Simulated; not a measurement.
**What do other settings change for liquid ZrO2 at 3073 K (114 atoms)?**

Density of this cell: 4.70 g/cm³. The cell holds 114 atoms: 76 O and 38 Zr. Cell: a = 11.827 Å, b = 11.827 Å, c = 11.827 Å, α = 90.0°, β = 90.0°, γ = 90.0°. 114 atoms (76 O, 38 Zr) placed at random at 4.46 g/cm³, melted at 4500 K for 20 ps at fixed volume with the Morse and Coulomb pair potential with partial charges (Pedone, Malavasi, Menziani, Cormack and Segre, J. Phys. Chem. B 110, 11780 (2006)). Snapshot at the end of a hold of 20 ps at 3073 K and zero pressure.

Geometry: as built.

Reference run: Kohn-Sham DFT, PBE, PAW (set soft_2), plane waves, cutoff 420 eV, Γ point, fermi-dirac smearing of 0.265 eV.

```
r.m.s. force component                           : 1.394 eV/Å
pressure                                         : -9.487 GPa
gap (highest filled to lowest empty level) : 1.699 eV
SCF cycles                                       : 11
time                                             : 4.1 s on 1 × NVIDIA H100 80GB HBM3 with 6 threads of AMD EPYC 7R13 (Zen 3), shared host
```

**Question.** The same geometry is run again with each of these changes. How far do the results move, and how long does each run take?
- functional HSE06
- functional r2SCAN (500 eV)
- functional LDA
- functional PBE0
- functional PBEsol
- functional B3LYP

Each row is set against the plane-wave reference (Kohn-Sham DFT, PBE, PAW (set soft_2), plane waves; r.m.s. force component 1.39 eV/Å). Times are for 1 × NVIDIA H100 80GB HBM3 with 6 threads of AMD EPYC 7R13 (Zen 3), shared host. The reference's time includes grids, which some other runs skip.

```
                       run  Δ force, r.m.s. (meV/Å)  share of r.m.s. force (%)  Δ pressure (GPa)  Δ gap (eV)  cycles   time  host memory (GiB)  planned on the GPU (GiB)
                 reference                        -                          -                 -           -      11  4.1 s                1.2                       5.3
          functional HSE06                      212                       15.2             -5.24        1.04      25   79 s                6.9                       6.6
functional r2SCAN (500 eV)                      100                       7.20             -3.34       0.234      13  7.2 s                1.5                       6.2
            functional LDA                      155                       11.1             -8.55     -0.0442      14  6.2 s                1.2                       5.4
           functional PBE0                      218                       15.6             -5.26        1.77      24   81 s                6.9                       6.6
         functional PBEsol                     85.1                       6.10             -4.71     -0.0208      15    4 s                1.2                       5.3
          functional B3LYP                      183                       13.2            -0.913        1.37      25   83 s                6.9                       6.6
```

Among the changes of functional, dispersion, potentials or spin set against this reference, functional PBE0 moves the forces most, by 218 meV/Å r.m.s. (16 %). The gap changes by +1.04 eV with HSE06. 

[Logs are printed without paths, hosts, clocks, repeated set-up lines and the standing remarks that a program may print on its own settings, such as how far it seeks lower states.]

[Hosts, paths, dates, database ids (printed as entryN), source tags and the programs' standing remarks are cut or masked in the printed files.]
